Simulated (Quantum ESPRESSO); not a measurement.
# Cubic boron arsenide under pressure: pressure coefficient and volume deformation potential of the band gap

Cubic boron arsenide, a semiconductor with the zincblende structure, is of interest for electronics because it conducts heat exceptionally well. Pressed in an anvil cell or strained by a substrate, it changes its band gap, and a designer needs a coefficient for that change. We can expand the gap in pressure or tie it to the logarithm of the volume. We derive both laws, fix their constants from five computed cells, and ask which better predicts the gap of a sixth, more compressed cell that was kept out of the fit.

## From bond length to pressure

In zincblende all bonds have the same length $d$, and $d\propto V^{1/3}$. Under uniform compression the gap is therefore a function of $\ln V$ alone. The first approximation is to keep only the linear term about a reference cell of volume $V_0$ and gap $E_0$:

$$E_g=E_0+a_V\ln\frac{V}{V_0},\qquad a_V=\left.\frac{dE_g}{d\ln V}\right|_{V_0}.$$

Here $a_V$ is the volume deformation potential.

Let $p=P-P_0$ be the pressure counted from the reference cell. The second approximation is Murnaghan's: the bulk modulus grows linearly with pressure,

$$-\frac{dp}{d\ln V}=B_0+B'p.$$

Separating the variables and integrating from the reference cell gives

$$\ln\frac{V}{V_0}=-\int_0^p\frac{dp'}{B_0+B'p'}=-\frac{1}{B'}\ln\left(1+\frac{B'p}{B_0}\right)=-\frac{p}{B_0}+\frac{B'p^2}{2B_0^2}-\dots$$

The third approximation is to stop after the square. Inserted into the gap law, this yields

$$E_g=E_0+\alpha p+\beta p^2,\qquad \alpha=-\frac{a_V}{B_0},\qquad \beta=\frac{a_VB'}{2B_0^2},\qquad \frac{\beta}{\alpha}=-\frac{B'}{2B_0}.$$

The two coefficients have opposite signs, so the shift is sublinear even when $a_V$ is strictly constant. The crystal stiffens, and each further gigapascal changes the volume less.

## The straight line to be fitted

Dividing the shift by $p$ turns the parabola into a line. With energies in eV and pressures in GPa,

$$Y=\frac{10^3(E_g-E_0)}{p}=\alpha+\beta p$$

is in meV/GPa. We minimise $\sum(Y_i-\alpha-\beta p_i)^2$. Setting the derivative with respect to $\alpha$ to zero gives $\alpha=\bar Y-\beta\bar p$. With $u=p-\bar p$ and $w=Y-\bar Y$, the sum becomes $\sum(w_i-\beta u_i)^2$, whose derivative with respect to $\beta$ vanishes at

$$\beta=\frac{\sum u_iw_i}{\sum u_i^2}=\frac{S_{xy}}{S_{xx}}.$$

## The computed cells

The gaps and pressures come from density-functional theory in the local density approximation (LDA). Negative pressures belong to stretched cells, which a calculation can hold. The zero of the computed stress may be off by some tenths of a GPa, but a common offset cancels in $p$.

| quantity | symbol | value | unit | origin |
| --- | --- | --- | --- | --- |
| gap of the pivot row, nearest zero pressure | $E_0$ | 1.108 | eV | computed [1] |
| pressure there | $P_0$ | −0.006 | GPa | computed [1] |
| volume an atom there | $V_0$ | 13.3803 | Å³ | computed [1] |
| pressure of the withheld cell | $P^*$ | 4.771 | GPa | computed [1] |
| its volume an atom | $V^*$ | 12.9789 | Å³ | from the cell |
| gap of the most compressed fitted row | $E_1$ | 1.094 | eV | computed [1] |
| its volume an atom | $V_1$ | 13.1796 | Å³ | computed [1] |
| its pressure | $P_1$ | 2.291 | GPa | computed [1] |

[1] Computed: Quantum ESPRESSO 7.5, DFT LDA, scalar-relativistic, plane waves, GBRV ultrasoft pseudopotentials.

The reference cell is the one nearest zero pressure. The other four give the points of the line.

Fitted rows beside the pivot; u = p less its mean, w = Y less its mean; the sums of the last two columns are S_xx and S_xy (computed: Quantum ESPRESSO 7.5, DFT LDA, scalar-relativistic, plane waves, GBRV ultrasoft pseudopotentials):

| V (Å³ an atom) | E_g (eV) | p (GPa) | Y (meV/GPa) | u | w | u² | u·w |
| --- | --- | --- | --- | --- | --- | --- | --- |
| 13.1796 | 1.094 | 2.297 | −6.1 | 4.9035 | 0.45 | 24.044 | 2.2066 |
| 13.5810 | 1.122 | −2.127 | −6.6 | 0.4795 | −0.05 | 0.230 | −0.0240 |
| 13.7817 | 1.135 | −4.097 | −6.6 | −1.4905 | −0.05 | 2.222 | 0.0745 |
| 14.0493 | 1.153 | −6.499 | −6.9 | −3.8925 | −0.35 | 15.152 | 1.3624 |
| sum |  | −10.426 | −26.2 |  |  | 41.648 | 3.6195 |
| mean |  | −2.6065 | −6.55 |  |  |  |  |

## Pressure coefficient and sublinearity

The slope and the intercept are

$$\beta=\frac{3.6195}{41.648}=0.0869\ \text{meV/GPa}^2,$$

$$\alpha=-6.55-0.0869\times(-2.6065)=-6.32\ \text{meV/GPa}.$$

The gap closes under pressure, and the closing slows down.

Residuals of the line, Y less (intercept + slope × p) (arithmetic):

| p | Y | line | residual |
| --- | --- | --- | --- |
| 2.297 | −6.1 | −6.12 | 0.02 |
| −2.127 | −6.6 | −6.50 | −0.10 |
| −4.097 | −6.6 | −6.68 | 0.08 |
| −6.499 | −6.9 | −6.88 | −0.02 |

The residuals show no arc. Their scatter is $s=\sqrt{\sum r_i^2/(n-2)}$ with $n=4$. Taking the residuals from the printed $\alpha$ and $\beta$ without rounding them before squaring, we get $s=0.088$ meV/GPa; the two-decimal residuals of the table would give 0.09.

The gaps are rounded to 1 meV, which limits $\beta$ more than this scatter suggests. An error of half a meV in $E_0$ moves $Y$ by about 0.2 meV/GPa in the two nearest rows, in opposite directions. It changes $\beta$ by more than a third, but $\alpha$ by less than 1%.

## Is stiffening enough?

The rows on either side of the reference cell lie almost symmetrically about it, so the quadratic term nearly cancels in their difference:

$$B_0=\frac{2.291-(-2.133)}{\ln(13.581/13.1796)}=147\ \text{GPa}.$$

With a typical value $B'=4.5$, chosen rather than fitted, stiffening alone gives

$$-\frac{B'}{2B_0}=-\frac{4.5}{2\times147}=-0.015\ \text{GPa}^{-1},$$

while the fit gives

$$\frac{\beta}{\alpha}=\frac{0.0869}{-6.32}=-0.014\ \text{GPa}^{-1}.$$

The two are compatible, though the doubt in $\beta$ makes their closeness partly luck.

## Deformation potential

For the volume law we draw the line through the reference cell and the most compressed fitted cell:

$$a_V=\frac{1.094-1.108}{\ln(13.1796/13.3803)}=0.926\ \text{eV}.$$

Rounding can change the 14 meV in the numerator by up to 1 meV, or about 7%. The most stretched cell offers a firmer check: its gap is 45 meV larger at a volume 5% larger, which again makes about 0.9 eV. This is better evidence for a nearly constant $a_V$ than the ratio $\beta/\alpha$.

## Predicting the withheld cell

The withheld cell lies at $p^*=4.771-(-0.006)=4.777$ GPa. The quadratic law gives

$$E^*_P=1.108+\frac{4.777\times(-6.32+0.0869\times4.777)}{10^3}=1.080\ \text{eV}.$$

Without the quadratic term, but with the same $\alpha$,

$$E^*_{\rm lin}=1.108+\frac{4.777\times(-6.32)}{10^3}=1.078\ \text{eV}.$$

The volume law gives

$$E^*_V=1.108+0.926\,\ln\frac{12.9789}{13.3803}=1.080\ \text{eV}.$$

This cell lies outside the fitted range. The variance of a new point about the fitted line is the sum of its own scatter $s^2$, that of the mean $s^2/n$, and that of the slope $s^2/S_{xx}$ times the squared distance from $\bar p$. Hence

$$\sigma_{\rm pred}=0.088\sqrt{1+\frac14+\frac{(4.777+2.6065)^2}{41.648}}=0.14\ \text{meV/GPa},$$

or about 0.7 meV in the gap at $p^*$. For computed points, whose scatter here is almost wholly rounding, this is a guide and carries no confidence level.

| step | symbol | value | unit |
| --- | --- | --- | --- |
| slope, the quadratic coefficient | $\beta$ | 0.0869 | meV/GPa² |
| intercept, the pressure coefficient | $\alpha$ | −6.32 | meV/GPa |
| scatter about the line | $s$ | 0.088 | meV/GPa |
| p of the withheld cell | $p^*$ | 4.777 | GPa |
| predicted gap, quadratic in P | $E^*_{P}$ | 1.080 | eV |
| predicted gap, linear in P | $E^*_{\rm lin}$ | 1.078 | eV |
| deformation potential between the pivot and the most compressed fitted row | $a_V$ | 0.926 | eV |
| predicted gap, linear in ln V | $E^*_{V}$ | 1.080 | eV |
| standard error of Y at the withheld row | $\sigma_{\rm pred}$ | 0.14 | meV/GPa |
| ratio β/α | $\beta/\alpha$ | −0.014 | 1/GPa |
| bulk modulus from the rows on both sides of the pivot | $B_0$ | 147 | GPa |
| ratio expected from the stiffening alone, with B' = 4.5 | $-B'/2B_0$ | −0.015 | 1/GPa |

| quantity | this estimate | held against | unit | estimate less reference |
| --- | --- | --- | --- | --- |
| gap of the withheld cell, quadratic in P | 1.080 | 1.079 (a) | eV | +0.0010 |
| the same, linear in P | 1.078 | 1.079 (a) | eV | −0.0010 |
| the same, linear in ln V | 1.080 | 1.079 (a) | eV | +0.0010 |

(a) Full calculation of the withheld volume, by Quantum ESPRESSO 7.5, DFT LDA, scalar-relativistic, plane waves, GBRV ultrasoft pseudopotentials.

## What the agreement says about boron arsenide

Neither law predicts better. The quadratic law and the volume law give the same gap, 1 meV above the full LDA calculation, and the linear law falls 1 meV below it. These misses lie within the rounding. The withheld cell is about twice as far from the reference in $\ln V$ as the cell that fixed $a_V$, so the volume estimate is nearly $2E_1-E_0$, and half a meV in each gap can move it by 1.5 meV. With gaps rounded to 1 meV the test therefore does not decide on the curvature. The full calculation, read more finely, does: the quadratic law and the volume law then both miss by less than half a meV, the linear law by more than 1 meV.

The physical picture is simple: over this range the gap follows the volume with a nearly constant deformation potential, and the lattice converts pressure into volume. The sign fits the known band structure. The gap of boron arsenide is indirect, from the zone centre to a conduction minimum on the line towards X. In tetrahedral semiconductors such a minimum usually sinks slowly towards the valence top under compression.

LDA gaps are too small, and these were read only at the points of the self-consistency mesh. The coefficients deserve more trust than the gap of about 1.1 eV itself, since much of either error is common to neighbouring volumes.

At higher pressure the two laws part. The parabola has its minimum at $p=-\alpha/2\beta=B_0/B'$, between 30 and 40 GPa here, and then predicts a reopening that comes only from cutting off the series. The volume law has no such turn and is the safer form for extrapolation, as long as the same band edges bound the gap and the crystal keeps its zincblende structure.

Measured cost of this study's runs, whether or not they are used above (Quantum ESPRESSO's pw.x, LDA, BAs, 2 atoms, cutoff 40 Ry), all on 8 MPI ranks of Arm Neoverse V2, shared host:

| run | k-mesh | runs | wall time |
| --- | --- | --- | --- |
| cell relaxation | 10×10×10 | 1 | 4.2 s |
| SCF | 12×12×12 | 6 | 1.8 to 1.9 s each |

[Starting structures of one or more of these runs were taken from the Crystallography Open Database.]
